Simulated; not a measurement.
# The substitutional impurity Br_N in AlN (P6_3mc) at charge +1, part 2 of 2

One charge state (+1) of a substitutional impurity in AlN (P6_3mc), run in a cell of 72 host atoms with 1 N taken out and 1 Br put in.

Plane-wave PAW DFT, r2SCAN; relaxation and single points of a defect supercell at fixed charge in a uniform background.

So far: Set-up; Geometry, r2SCAN.

### 3. Single point

Level of this step: plane-wave PAW DFT, r2SCAN; single point of a charged defect supercell on the structure relaxed with r2SCAN; PAW set soft_1.

The relaxed structure is kept and the sampling changed to a 2×2×2 shifted mesh. This run also reports how far each state near the gap is spread, and the spin density at the nuclei.

The sampling is now a 2×2×2 shifted mesh.

File qp1_M1.point/input.yaml:

```yaml
crystal:
  checkpoint: "../qp1_M1.relax.run"
  host: checkpoint
total_charge: 1
basis:
  ecutwfc: 500
  xc_grid: 2
hamiltonian:
  xc: r2scan
  pseudopotentials: { kind: paw, paw: { folder: soft_1 } }
kpoints:
  mp_grid: { grid: [2, 2, 2], shift: [0.5, 0.5, 0.5] }
magnetization:
  spin_polarized: true
  initial_magnetization: 1
  spin_locking: { lock_magnetization: hard }
scf:
  occupations: { method: fermi_dirac, width: 0.01 }
  max_iter: 80
output:
  forces: true
  eigenvalues: true
  charged_corrections:
    epsilon: [4.49, 4.49, 4.72]
    static_epsilon: [8.15, 8.15, 9.65]
    defect_position: [0.555556, 0.444444, 0.440398]
  eigenstates: { localisation: true }
  populations: true
  efg: {}
checkpoint:
  read: "../qp1_M1.relax.run"
  write: "../qp1_M1.point.run"
  compress: false
  write_wavefunctions: false
  write_every: 100000
```

The run is started by

```
dft run input.yaml --threads 4 --pin off --max-ram 7536MiB --backend cpu --events-out ev --progress --plain --runs-dir out
```

Numbers of over 12 decimals in the logs are rounded to 6 here.

Log:

```text
[...]
crystal.checkpoint: the structure is that of <dir>, a `relax` run, at its step 15: its result, under r2scan at a charge of 1 e; 72 atoms read, 0 with a starting moment; crystal.structure_sha256 for this input is
[...]
Crystal: 72 atoms, lattice volume = 748.907 Å³
Basis set: ecut = 500 eV, 18913 PW (Γ), exchange–correlation on 144×144×150 points (8 copies of the dense FFT grid, shifted against one another)
Bands: 217, of which v1, the nominal top of the filled ones, is band 145 counted from 1 (144 counted from 0)
Symmetry: 1 space group operations
[...]
k-points: 4 of 8 (time reversal used)
[...]
Stability of the state it starts from, as read at its close in the collinear treatment: not read, because the mixer in use, unlike msr1, does not test its closes by its own steps (another_mixer); its run was given moments
Starting moments: Σ|m| = 1 μB on 72 of 72 sites; this step starts from the density that it was given
[...]
SCF iter  10: F=-35834.981897 eV  HF=-35834.981897 eV  |F-HF|=5.09e-11  |Δ(HF+E_count)|=  3.71e-10  Δρ=4.18e-7 (↑3.98e-7 ↓4.18e-7)  dr2=3.55e-9  dr2_τ=3.86e-11  dr2_m=1.08e-10  M=1.000 μB ∫|m|=1.090 μB  ethr=6.12e-12  ⟨swp⟩=2.5  Hψ=2928  notcnv=0
SCF 1 converged in 10 iterations: F = -35834.981897 eV  dr2 = 3.55e-9
[...]
this state was not tested for a lower state beside it, because the mixer in use, unlike msr1, does not test its closes by its own steps (another_mixer; see scf.mixing.algorithm and scf.lower_state_search)
SCF converged after 10 iterations
Magnetization: 1.0000 μB (145.0000 up, 144.0000 down)
Absolute magnetization: 1.0936 μB (∫|ρ↑−ρ↓|, with the PAW one-centre terms)
[...]
Per-site moments (μB) at R_I (Å): [(0.000991401, 0.776227), (0.00297398, 0.779599), (0.014547, 0.762344), [... 69 left out ...]
Free energy (F): -35834.981897 eV
[...]
Internal energy: -35834.981897 eV  (E = F + TS)
E sigma→0 (E₀):  -35834.981897 eV
Fermi energy:    11.993432 (↑ 12.022544, ↓ 9.723691) eV
[...]
--- Forces (eV/Å), atoms counted from 1 ---
  atom   1  Al     0.01527331    -0.02760765    -0.04060960
  atom   2  Al    -0.02065962     0.01399596    -0.01837789
  [... 23 atoms left out ...]
  atom  26  Al    -0.02285987    -0.02856571    -0.01217024
  atom  27  N      0.02382243    -0.00572337     0.02803344
  [... 5 atoms left out ...]
  atom  33  Al     0.01357194    -0.02298876    -0.01509714
  atom  34  Al    -0.03661562     0.04328168    -0.03597880
  atom  35  Br    -0.00648583    -0.00829965    -0.06543717
  [... 1 atom left out ...]
  atom  37  Al     0.03370629    -0.00401286    -0.00034689
  [... 5 atoms left out ...]
  atom  43  N      0.04960751    -0.01999965     0.03761758
  [... 14 atoms left out ...]
  atom  58  Al     0.00330238     0.03722980     0.00658391
  atom  59  N      0.03713631    -0.03208265     0.01610192
  [... 4 atoms left out ...]
  atom  64  N     -0.05206025     0.00862480     0.00227794
  [... 8 atoms left out ...]
  max |Σ_I F_I| component: 3.08e-2 eV/Å
--- PAW observables at the nuclei: V_zz in 10²¹ V/m², potentials from the cell's mean, atoms counted from 1 ---
  [... 50 lines on atoms farther from the defect left out ...]
  atom  26  Al V_zz =    +4.977891   η = 0.2485   by run symmetry: allowed
            electrostatic potential = -1230.751950 V   contact ρ = 10108.657687 e/Å³   contact ρ_s (e/Å³): all electrons +0.488925, valence +0.472325
  atom  27  N  V_zz =    +0.751216   η = 0.2455   by run symmetry: allowed
[...]
atom  33  Al V_zz =    +5.083676   η = 0.0345   by run symmetry: allowed
[...]
atom  34  Al V_zz =    +5.037035   η = 0.2674   by run symmetry: allowed
[...]
atom  35  Br V_zz =    +4.439127   η = 0.1587   by run symmetry: allowed
[...]
atom  37  Al V_zz =    +2.234719   η = 0.7081   by run symmetry: allowed
[...]
atom  43  N  V_zz =    +0.757213   η = 0.2723   by run symmetry: allowed
[...]
atom  58  Al V_zz =    +6.667635   η = 0.1263   by run symmetry: allowed
[...]
atom  59  N  V_zz =    -1.112449   η = 0.5755   by run symmetry: allowed
[...]
atom  64  N  V_zz =    +0.635267   η = 0.0868   by run symmetry: allowed
[...]
F Makov-Payne    = n/a  (the rows are of the electrons' constant alone; dft place-levels tells what screens the charge)
[...]
--- Band table (eV; the first three rows and the last of 8) ---
[...]
[... further k-points left out ...]
--- Löwdin populations: 72 sites ---
  site symbol       q [e]    m [muB]
     0     Al      1.8505     0.0090
     1     Al      1.8743     0.0452
  [... 23 atoms left out ...]
    25     Al      2.0605     0.1823
    26      N      6.0533     0.0013
  [... 5 atoms left out ...]
    32     Al      1.9651     0.0267
    33     Al      2.0542     0.1726
    34     Br      6.7215     0.0571
  [... 1 atom left out ...]
    36     Al      1.8943     0.0625
  [... 5 atoms left out ...]
    42      N      6.0533     0.0015
  [... 14 atoms left out ...]
    57     Al      1.9481     0.0043
    58      N      6.0652     0.0002
  [... 4 atoms left out ...]
    63      N      6.0510     0.0022
  [... 8 atoms left out ...]
  spilling = 0.008863 (of n_electrons = 289.000000)
```

The job ended after 3.1 min (4 threads of Arm Neoverse V2, shared host; peak memory 4.6 GiB; 12 min of CPU time).

In the SCF lines HF is the Harris–Foulkes energy and dr2 the Hartree energy of the density residual, in eV; the loop may stop once dr2 is under the threshold and the program's other checks hold. Hψ counts applications of the Hamiltonian.

Under r2SCAN at a 2×2×2 shifted mesh the largest force component on this structure is 0.07 eV/Å.

From eigenstates.tsv, first k-point; energies on the run's zero. The participation number counts the atoms that a state is spread over, of 72; bands count from 0.

```tsv
spin	band	energy (eV)	occupation	participation	largest share on	share
down	138	6.590	1.00	37.7	N36	0.06
down	139	6.613	1.00	33.0	N28	0.09
down	140	6.771	1.00	39.8	N60	0.05
down	141	6.803	1.00	34.4	N60	0.07
down	142	6.832	1.00	31.7	N36	0.09
down	143	6.937	1.00	42.5	N60	0.04
down	144	12.662	0.00	34.6	Al58	0.08
down	145	12.825	0.00	32.0	Br35	0.09
down	146	12.857	0.00	36.0	Br35	0.07
down	147	13.105	0.00	43.4	Br35	0.07
down	148	13.207	0.00	42.2	Br35	0.07
up	139	6.605	1.00	32.9	N28	0.09
up	140	6.763	1.00	39.1	N60	0.05
up	141	6.793	1.00	35.3	N28	0.07
up	142	6.825	1.00	31.7	N36	0.08
up	143	6.928	1.00	42.2	N51	0.04
up	144	11.500	1.00	12.0	Al26	0.15
up	145	12.649	0.00	34.3	Al58	0.10
up	146	12.763	0.00	31.3	Br35	0.10
up	147	12.966	0.00	30.7	Al58	0.09
up	148	13.122	0.00	56.6	Br35	0.05
up	149	13.252	0.00	62.0	Al26	0.04
```

Under r2SCAN at the first k-point of a 2×2×2 shifted mesh, the highest filled state is spin up, spread over 12 of 72 atoms, and the lowest empty one, 1.15 eV above it, is spin up, spread over 34 of 72 atoms.

Valence electrons by atom (Löwdin), nearest atoms first, with the excess over far atoms of the same element, which can also hold differences between inequivalent host sites (the log counts sites from 0):

```tsv
atom	distance from the centre (Å)	electrons	excess
Br35	0.36	6.722	-
Al26	2.15	2.060	0.205
Al34	2.15	2.054	0.199
Al58	2.27	1.948	0.093
Al33	2.72	1.965	0.110
N27	3.07	6.053	-0.012
N43	3.08	6.053	-0.012
Al37	3.08	1.894	0.039
```

The largest moments in the atoms' spheres: Br35 0.06, N32 0.05, N40 0.05, N60 0.02, Al26 0.02, N3 0.01 μB.

Isotropic hyperfine couplings from the contact spin densities (Fermi contact term with core polarisation, no dipolar part), the largest:

```tsv
atom	isotope	distance from the centre (Å)	contact spin density (e/Å³)	A (MHz)
Br35	79Br	0.36	4.62	769.0
Al26	27Al	2.15	0.489	84.5
Al34	27Al	2.15	0.418	72.2
N32	14N	3.27	0.879	42.1
N40	14N	3.27	0.863	41.3
Al33	27Al	2.72	0.206	35.6
Al45	27Al	4.46	0.162	28.0
Al29	27Al	4.46	0.156	27.0
Al53	27Al	6.21	0.109	18.9
N60	14N	3.24	0.279	13.4
```

From the caveats of place-levels on the r2SCAN run of this state at a 2×2×2 shifted mesh, each cut to its opening words:

- charge +1 (1 μB): it parts from the run at its places by a charge that spreads by about 1.8 Å along one vector (1.4 Å or more is wide), by the spins about the atoms, where the [...]
- charge +1 (1 μB): the far atoms show a dipole or second moment of the defect's charge, for which the correction takes or leaves out 0.063 eV: further moments aren't read, and [...]
- charge +1 (1 μB): its displacements don't fall off away from the defect: farther atoms stand 0.042 Å off the host's places
- charge +1 (1 μB): flagged: stability check not made

### 4. Results

| Item | Value |
| --- | --- |
| charge | +1 |
| total moment | 1.00 μB, locked in the input |
| energy gained in the first finished relaxation of this state as set up | 14.22 eV, from the randomly displaced start |
| largest displacement from the ideal sites | 0.82 Å |
| neighbours of Br35 | Al 2.32, Al 2.35, Al 2.35, Al 2.38, N 2.91, N 2.94, N 2.95 Å |
| move of Br35 off its site | 0.36 Å |
| highest filled state at the first k-point | spin up, spread over 12 of 72 atoms |
| lowest empty state at the first k-point | 1.15 eV above it, spin up, spread over 34 of 72 atoms |

At charge +1 the cell relaxes by 14.22 eV from its start (a figure that depends in part on that start) in its first finished relaxation; after the last one (r2SCAN) atoms stand up to 0.82 Å from the ideal sites; at the first k-point the highest filled state is spread over 12 of 72 atoms and the lowest empty one lies 1.15 eV above it. place-levels (r2SCAN) holds charge +1 at 1 μB, and puts (+2/+1) at 4.68 eV (no change of the lowest state) and (+1/0) at 3.61 eV (no change of the lowest state) above the valence top, with a gap of 4.88 eV. The energy fell by 14.218 eV from the randomly displaced start; against the sites as typed, Al33 ends farthest off, by 0.82 Å, once the mean shift is taken out. Against a neutral run at the same places, place-levels reads the difference in charge as wide (1.82 Å where it is widest against the cell, wide from 1.40 Å); the carrier so read can be that of either run. Keep in mind: r2SCAN makes the gap too small and tends to spread out bound carriers.

[Logs are printed without paths, hosts, clocks, repeated set-up lines and the standing remarks that a program may print on its own settings, such as how far it seeks lower states.]

[Hosts, paths, dates, database ids (printed as entryN), source tags and the programs' standing remarks are cut or masked in the printed files.]

[A defect's name tells the site on which it was built; relaxed atoms can leave that site.]

[For some hosts the program warned that the k-mesh of the response run may be too coarse for force constants and the static dielectric constant; such warnings are not shown here.]
